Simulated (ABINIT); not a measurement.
# SnS (Pnma): Bethe-Salpeter spectra with ABINIT, part 3 of 3

Aim: the absorption spectrum of SnS (Pnma) with electron-hole interaction, and what each part of the kernel does.

ABINIT 10.8.3; PBE and many-body steps on it, plane waves. Known limits of the many-body steps: not at the basis limit; no spin-orbit coupling; coarse k mesh; bindings not settled in the k mesh.

So far. Step 11 (Empty states on the mesh, 2×6×6 mesh, 78 bands): On this mesh the gap is 0.976 eV.

## Step 12: Denser, shifted k mesh (2×6×6)

This step: Bethe-Salpeter equation on PBE with a scissors shift, plane waves, norm-conserving pseudopotentials.

Contents of run.abi:

```
acell 3*1.0 Angstrom
rprim 
  11.200000000000 0.000000000000 0.000000000000
  0.000000000000 3.987000000000 0.000000000000
  0.000000000000 0.000000000000 4.334000000000
ntypat 2
znucl 50 16
natom 8
typat 1 1 1 1 2 2 2 2
xred 
  0.119400000000 0.250000000000 0.119800000000
  0.380600000000 0.750000000000 0.619800000000
  0.619400000000 0.250000000000 0.380200000000
  0.880600000000 0.750000000000 0.880200000000
  0.850800000000 0.250000000000 0.479300000000
  0.649200000000 0.750000000000 0.979300000000
  0.350800000000 0.250000000000 0.020700000000
  0.149200000000 0.750000000000 0.520700000000
pp_dirpath "pseudos"
pseudos "Sn.upf, S.upf"
ecut 38
ngkpt 2 6 6
nshiftk 1
shiftk 0.11 0.21 0.31
kptopt 3
chksymbreak 0
istwfk *1
occopt 1
irdwfk 1
optdriver 99
bs_calctype 1
mbpt_sciss 0.270 eV
bs_loband 48
nband 66
bs_exchange_term 1
bs_coulomb_term 21
bs_coupling 0
bs_algorithm 2
bs_freq_mesh 0 7 0.05 eV
zcut 0.15 eV
ecuteps 3
ecutwfn 19
inclvkb 2
mdf_epsinf 13.11
irdden 1
bs_haydock_niter 300
bs_haydock_tol -0.02 0
indata_prefix "in"
outdata_prefix "out"
tmpdata_prefix "tmp"
```

Run with:

```console
$ OMP_NUM_THREADS=1 mpirun -n 4 abinit run.abi > log
```

Numbers of over 12 decimals in the logs are rounded to 6 here.

Output:

```text
.Version 10.8.3 of ABINIT. v10.8.2 released Aug 2026.

 Symmetries : space group Pn m a (# 62); Bravais oP (primitive ortho.)
[... echo of the input left out ...]
== DATASET  1 ==================================================================
-   mpi_nproc: 4, omp_nthreads: 1 (-1 if OMP is not activated)

--- !DatasetInfo
iteration_state: {dtset: 1, }
dimensions: {natom: 8, nkpt: 72, mband: 66, nsppol: 1, nspinor: 1, nspden: 1, mpw: 5205, }
cutoff_energies: {ecut:  19.0, pawecutdg:  -1.0, }
[...]
0.0500  15.5496   0.0371  14.2090   0.0256  15.3834   0.0336
   0.1000  15.5677   0.0744  14.2216   0.0513  15.3998   0.0674
[...]
0.4000  15.9451   0.3248  14.4810   0.2179  15.7409   0.2894
   0.4500  16.0578   0.3752  14.5573   0.2495  15.8418   0.3326

== END DATASET(S) ==============================================================
================================================================================

 -outvars: echo values of variables after computation  --------
           etotal      0.0000000000E+00
            nband          66
             nkpt          72
          spgroup          62
 [... the other variables as echoed above ...]

 Calculation completed.
```

The job ended after 21 min (4 MPI ranks of AMD EPYC 9R45, shared host; peak memory 7.7 GiB).

Numbers from this step:

* direct gap of the transition levels: 1.416 eV
* transitions in the window: 6480
* Coulomb term of one mesh cell: 0.1296 eV

## Step 13: Two recursion steps

run.abi: that of step 12 with these lines changed.

```diff
@@ -21,6 +21,6 @@
 ecut 38
-ngkpt 2 6 6
+ngkpt 1 4 4
 nshiftk 1
-shiftk 0.11 0.21 0.31
-kptopt 3
+shiftk 0 0 0
+kptopt 1
 chksymbreak 0
@@ -32,9 +32,9 @@
 mbpt_sciss 0.270 eV
-bs_loband 48
-nband 66
+bs_loband 51
+nband 62
 bs_exchange_term 1
-bs_coulomb_term 21
+bs_coulomb_term 11
 bs_coupling 0
 bs_algorithm 2
-bs_freq_mesh 0 7 0.05 eV
+bs_freq_mesh 0 5 0.05 eV
 zcut 0.15 eV
@@ -43,6 +43,4 @@
 inclvkb 2
-mdf_epsinf 13.11
-irdden 1
-bs_haydock_niter 300
-bs_haydock_tol -0.02 0
+irdscr 1
+bs_haydock_niter 2
 indata_prefix "in"
```

Output:

```text
.Version 10.8.3 of ABINIT. v10.8.2 released Aug 2026.

 Symmetries : space group Pn m a (# 62); Bravais oP (primitive ortho.)
[... echo of the input left out ...]
== DATASET  1 ==================================================================
-   mpi_nproc: 4, omp_nthreads: 1 (-1 if OMP is not activated)

--- !DatasetInfo
iteration_state: {dtset: 1, }
dimensions: {natom: 8, nkpt: 9, mband: 62, nsppol: 1, nspinor: 1, nspden: 1, mpw: 5192, }
cutoff_energies: {ecut:  19.0, pawecutdg:  -1.0, }
electrons: {nelect:   1.12000000E+02, charge:   0.00000000E+00, occopt:   1.00000000E+00, tsmear:   1.00000000E-02, }

 Exciton: Calculation of dielectric properties by solving the Bethe-Salpeter equation
 in frequency domain and reciprocal space on a transitions basis set.
 Based on a program developed by L. Reining, V. Olevano, F. Sottile,
 S. Albrecht, and G. Onida. Incorporated in ABINIT by M. Giantomassi.

.Using double precision arithmetic ; gwpc =  8

[... cell and pseudopotentials left out ...]
--------------------------------------------------------------------------------

 ==== K-mesh for the wavefunctions ====
 Number of points in the irreducible wedge :     9
[... list of points left out ...]
 Together with  8 symmetry operations and time-reversal symmetry
 yields    16 points in the full Brillouin Zone.

 ==== Q-mesh for the screening function ====
 Number of points in the irreducible wedge :     9
[... list of points left out ...]
 Together with  8 symmetry operations and time-reversal symmetry
 yields    16 points in the full Brillouin Zone.

 vcoul_init : cutoff-mode = AUXILIARY_FUNCTION
 q-points for optical limit:   1
     1)      0.000010    0.000020    0.000030
 setmesh: FFT mesh size selected  =    60x   24x   24
          total number of points  =        34560
[...]
q = (  3.368504  0.000000  0.000000) [r.l.u.]
 q = (  0.000000  1.199127  0.000000) [r.l.u.]
 q = (  0.000000  0.000000  1.303491) [r.l.u.]
 q = (  3.368504  0.000000  0.000000) [r.l.u.]
 q = (  0.000000  1.199127  0.000000) [r.l.u.]
 q = (  0.000000  0.000000  1.303491) [r.l.u.]
 Number of electrons calculated from density =  111.5870; Expected =  112.0000
 average of density, n =  0.085440
 r_s =    1.4085
 omega_plasma =   28.1960 [eV]

. Writing resonant excitonic Hamiltonian on file out_BSR; file size=   0.00 [Gb].
 Writing KS-RPA macroscopic dielectric function without local fields to file: out_RPA_NLF_MDF
 Writing GW-RPA macroscopic dielectric function without local fields to file: out_GW_NLF_MDF
 WARNING: Haydock algorithm did not converge within   2.00E-02 after 2 iterations.
 WARNING: Haydock algorithm did not converge within   2.00E-02 after 2 iterations.
 WARNING: Haydock algorithm did not converge within   2.00E-02 after 2 iterations.
 WARNING: Haydock algorithm did not converge within   2.00E-02 after 2 iterations.
 WARNING: Haydock algorithm did not converge within   2.00E-02 after 2 iterations.
 WARNING: Haydock algorithm did not converge within   2.00E-02 after 2 iterations.
 Writing EXC Macroscopic dielectric function to file: out_EXC_MDF

 Macroscopic dielectric function:
 omega [eV] <KS_RPA_nlf>  <GW_RPA_nlf>  <BSE>
   0.0000  15.9042   0.0000  14.3651   0.0000   5.6213   0.0000
   0.0500  15.9116   0.0460  14.3702   0.0315   5.5647  -0.4882
   0.1000  15.9341   0.0923  14.3857   0.0631   5.3938  -1.0184
[...]
0.4000  16.4023   0.4014  14.7048   0.2683   3.4883  -9.5533
   0.4500  16.5419   0.4629  14.7986   0.3072   4.6740 -12.4774

== END DATASET(S) ==============================================================
================================================================================

 -outvars: echo values of variables after computation  --------
           etotal      0.0000000000E+00
            nband          62
             nkpt           9
          spgroup          62
 [... the other variables as echoed above ...]

 Calculation completed.
```

The job ended after 18 s (4 MPI ranks; peak memory 1.3 GiB).

The run ended normally, though the input holds a fault or crude settings.

The fault put into this input: two recursion steps.

## Step 14: The runs together

Times are wall times on 4 MPI ranks of AMD EPYC 9R45, shared host, good to a factor of about two.

| run | mesh | transitions | broadening (eV) | direct gap (eV) | lowest state (eV) | binding (eV) | mesh cell's term (eV) | tallest peak (eV) | height | time |
| --- | --- | --- | --- | --- | --- | --- | --- | --- | --- | --- |
| excitons | 1×4×4 | 2496 | 0.15 | 1.687 | 1.508 | 0.179 | 0.214 | 2.20 | 32.6 | 4.4 min |
| triplet (no exchange term) | 1×4×4 | 1600 | 0.15 | 1.687 | 1.478 | 0.209 | 0.214 | - | - | 1.8 min |
| beyond Tamm-Dancoff | 1×4×4 | 1152 | 0.15 | 1.687 | 1.510 | 0.177 | 0.214 | 2.20 | 30.8 | 2.4 min |
| model screening | 1×4×4 | 2496 | 0.15 | 1.687 | - | - | 0.214 | 2.25 | 32.1 | 4 min |
| denser, shifted k mesh (2×4×4) | 2×4×4 | 6272 | 0.15 | 1.622 | - | - | 0.170 | 2.10 | 23.4 | 21 min |
| denser, shifted k mesh (2×6×6) | 2×6×6 | 6480 | 0.15 | 1.416 | - | - | 0.130 | 2.15 | 21.5 | 21 min |

## Step 15: Outcome

```yaml
excitons: lowest state 1.508 eV (not settled in the k mesh)
triplet_no_exchange_term: lowest state 1.478 eV (not settled in the k mesh)
beyond_tamm_dancoff: lowest state 1.510 eV (not settled in the k mesh)
model_screening: tallest peak 2.2 eV
denser_shifted_k_mesh_2x4x4: tallest peak 2.1 eV
denser_shifted_k_mesh_2x6x6: tallest peak 2.1 eV
```

**Reading.** On the 1×4×4 mesh the lowest exciton lies at 1.508 eV, 0.179 eV below the direct gap; one cell of the mesh carries a screened Coulomb term of 0.21 eV by a cubic estimate, rough for this lattice, so this binding is not shown settled. That state is dark or weak; the first strong one lies at 1.521 eV. Bindings below are those of the lowest state. Triplet (no exchange term), against «excitons (1×4×4)»: the lowest state moves by −0.030 eV (keys changed: bs_loband, nband, bs_exchange_term and bs_freq_mesh). Triplets are dark. Beyond Tamm-Dancoff, against «excitons (1×4×4)»: the lowest state stays within 0.01 eV (keys changed: bs_loband, nband, bs_coupling and bs_freq_mesh). Model screening, against «excitons (1×4×4)»: the tallest peak goes from 2.20 eV to 2.25 eV (keys changed: bs_coulomb_term, bs_algorithm, irdscr, mdf_epsinf, irdden, bs_haydock_niter and bs_haydock_tol). Denser, shifted k mesh (2×4×4), against «model screening (1×4×4)»: the tallest peak goes from 2.25 eV to 2.10 eV (keys changed: ngkpt, shiftk, kptopt, bs_loband, nband and the band window). Denser, shifted k mesh (2×6×6), against «denser, shifted k mesh (2×4×4)»: the tallest peak goes from 2.10 eV to 2.15 eV (keys changed: ngkpt, bs_loband, nband, bs_freq_mesh and the band window). For «beyond Tamm-Dancoff» the program prints the energy to 0.01 eV alone, so further digits and smaller shifts mean nothing. A rigid shift treats all transitions alike. In the G0W0 table the openings from the upper filled bands to the empty bands at the same k run from +0.23 to +0.56 eV (median +0.39), where the shift is +0.27 eV, so peaks stand off by such differences. Lines within a few meV of each other can be one level split by numerical noise, or distinct levels. Screening is static and electronic alone, and only transitions inside the band window count. The 1×4×4 mesh is coarse for this cell, which bears on the long-range parts of exchange and screening. The many-body steps are scalar-relativistic: spin-orbit coupling is not in them.

[Paths, hosts, dates, memory and timing lines, banners, echoed tables and standing remarks are left out of the program output.]

[Logs are printed without paths, hosts, clocks, repeated set-up lines and the standing remarks that a program may print on its own settings, such as how far it seeks lower states.]

[Runs of the session that timed out or met a known fault of the program may be left out.]

[Hosts, paths, dates, database ids (printed as entryN), source tags and the programs' standing remarks are cut or masked in the printed files.]

[G0W0 gaps are taken among the corrected bands and points alone; a level outside them can change the order at an edge.]

[Where the unnamed code stands beside ABINIT at settings called matched, ABINIT's density can come from a denser mesh and the files from another edition; pairs whose starting gaps differed by over 0.03 eV were left out, so agreement reads better than it is.]
